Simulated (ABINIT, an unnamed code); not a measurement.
# Hf (Hafnium): heat capacity C_V against temperature, fitted and tested on a withheld row

System: Hf (Hafnium), 2 Hf in the cell, space group P6_3/mmc. Cell as run: a = 3.205, b = 3.205, c = 5.074 Å, angles 90.0, 90.0, 120.0°, 2 atoms.

Method: DFT PBE, scalar-relativistic, plane waves, PseudoDojo norm-conserving pseudopotentials (ABINIT 10.8.3). Settings shared by all rows: cutoff 25 Ha, 12×12×6 k-mesh, nonlocal form Legendre, Gaussian occupations, smearing width 0.01 Ha, 3×3×2 q-mesh, DOS mesh 16×16×9. The base run prints -0.57 GPa, mostly the error of a finite basis; the relaxation, with a smoothed and higher cutoff, had brought the cell to rest. These are harmonic frequencies at zero temperature: anharmonic shifts and linewidths and thermal expansion are left out. Spin-orbit coupling is left out, which can matter for the heavy elements here. Electron-phonon sums were run after this but are left out, since no second program bore their λ out within 30 %; a λ that a log prints is not taken as a result. The cutoff lies under the value recommended for these files.

Harmonic thermodynamic functions per atom, summed over the density of states scaled to three modes an atom; melting is ignored.

Results; the value marked ? is withheld:

| temperature (K) | heat capacity C_V (J/mol-atom/K) |
| --- | --- |
| 0 | 0.00 |
| 50 | 13.26 |
| 100 | 20.88 |
| 200 | 23.82 |
| 300 | ? |
| 400 | 24.66 |
| 500 | 24.76 |
| 600 | 24.82 |
| 700 | 24.85 |
| 800 | 24.87 |
| 900 | 24.89 |
| 1000 | 24.90 |

Q: Fit the rows given and predict the heat capacity C_V at temperature = 300 K.

**Law.** At high temperature the harmonic heat capacity approaches 3R as C_V = 3R (1 − Θ²/20T² + b/T⁴), a parabola in 1/T², with Θ the second-moment Debye temperature. Only rows above 0.85 × 3R are used. In symbols, C_V = c0 + c1 w + c2 w², w = 10⁴/T², with heat capacity C_V in J/mol-atom/K.

**Fit.** Least squares on 8 rows gives c0 = 24.9448, c1 = -4.5914 and c2 = 0.36937.

| temperature (K) | w | computed | fit | computed − fit |
| --- | --- | --- | --- | --- |
| 200 | 0.25 | 23.82 | 23.820 | 0.000 |
| 400 | 0.0625 | 24.66 | 24.659 | 0.001 |
| 500 | 0.04 | 24.76 | 24.762 | -0.002 |
| 600 | 0.027778 | 24.82 | 24.818 | 0.002 |
| 700 | 0.020408 | 24.85 | 24.851 | -0.001 |
| 800 | 0.015625 | 24.87 | 24.873 | -0.003 |
| 900 | 0.012346 | 24.89 | 24.888 | 0.002 |
| 1000 | 0.01 | 24.90 | 24.899 | 0.001 |

The intercept, 24.94, stands against 3R = 24.94 J/(mol K). From the linear term, Θ = √(−20 × 10⁴ c1 / c0) = 192 K.

**Prediction.** At temperature = 300 K, w = 0.11111, so the law predicts 24.439 J/mol-atom/K. The computed value is 24.44 J/mol-atom/K, within one unit of its last digit of the prediction. The row lies between fitted rows, so this is an interpolation. The miss is of the size of the rounding of the printed values.

Wall times in the study that this comes from, which may hold more runs than are used here (ABINIT, PBE, Hf, 2 atoms, k-mesh 12×12×6, cutoff 25 Ha), on shared hosts:

| run | q-mesh | hardware | wall time |
| --- | --- | --- | --- |
| single point | – | 8 MPI ranks of Arm Neoverse V1 | 16 s |
| phonons by linear response | 3×3×2 | 8 MPI ranks of Arm Neoverse V1 | 27 min |
| phonon density of states | 3×3×2 | 1 thread of Arm Neoverse V1 | 0.58 s |

Each time is that of one step. Some steps read the files of earlier runs, which need not all be listed here.

[Hosts, paths, dates, database ids (printed as entryN), source tags and the programs' standing remarks are cut or masked in the printed files.]
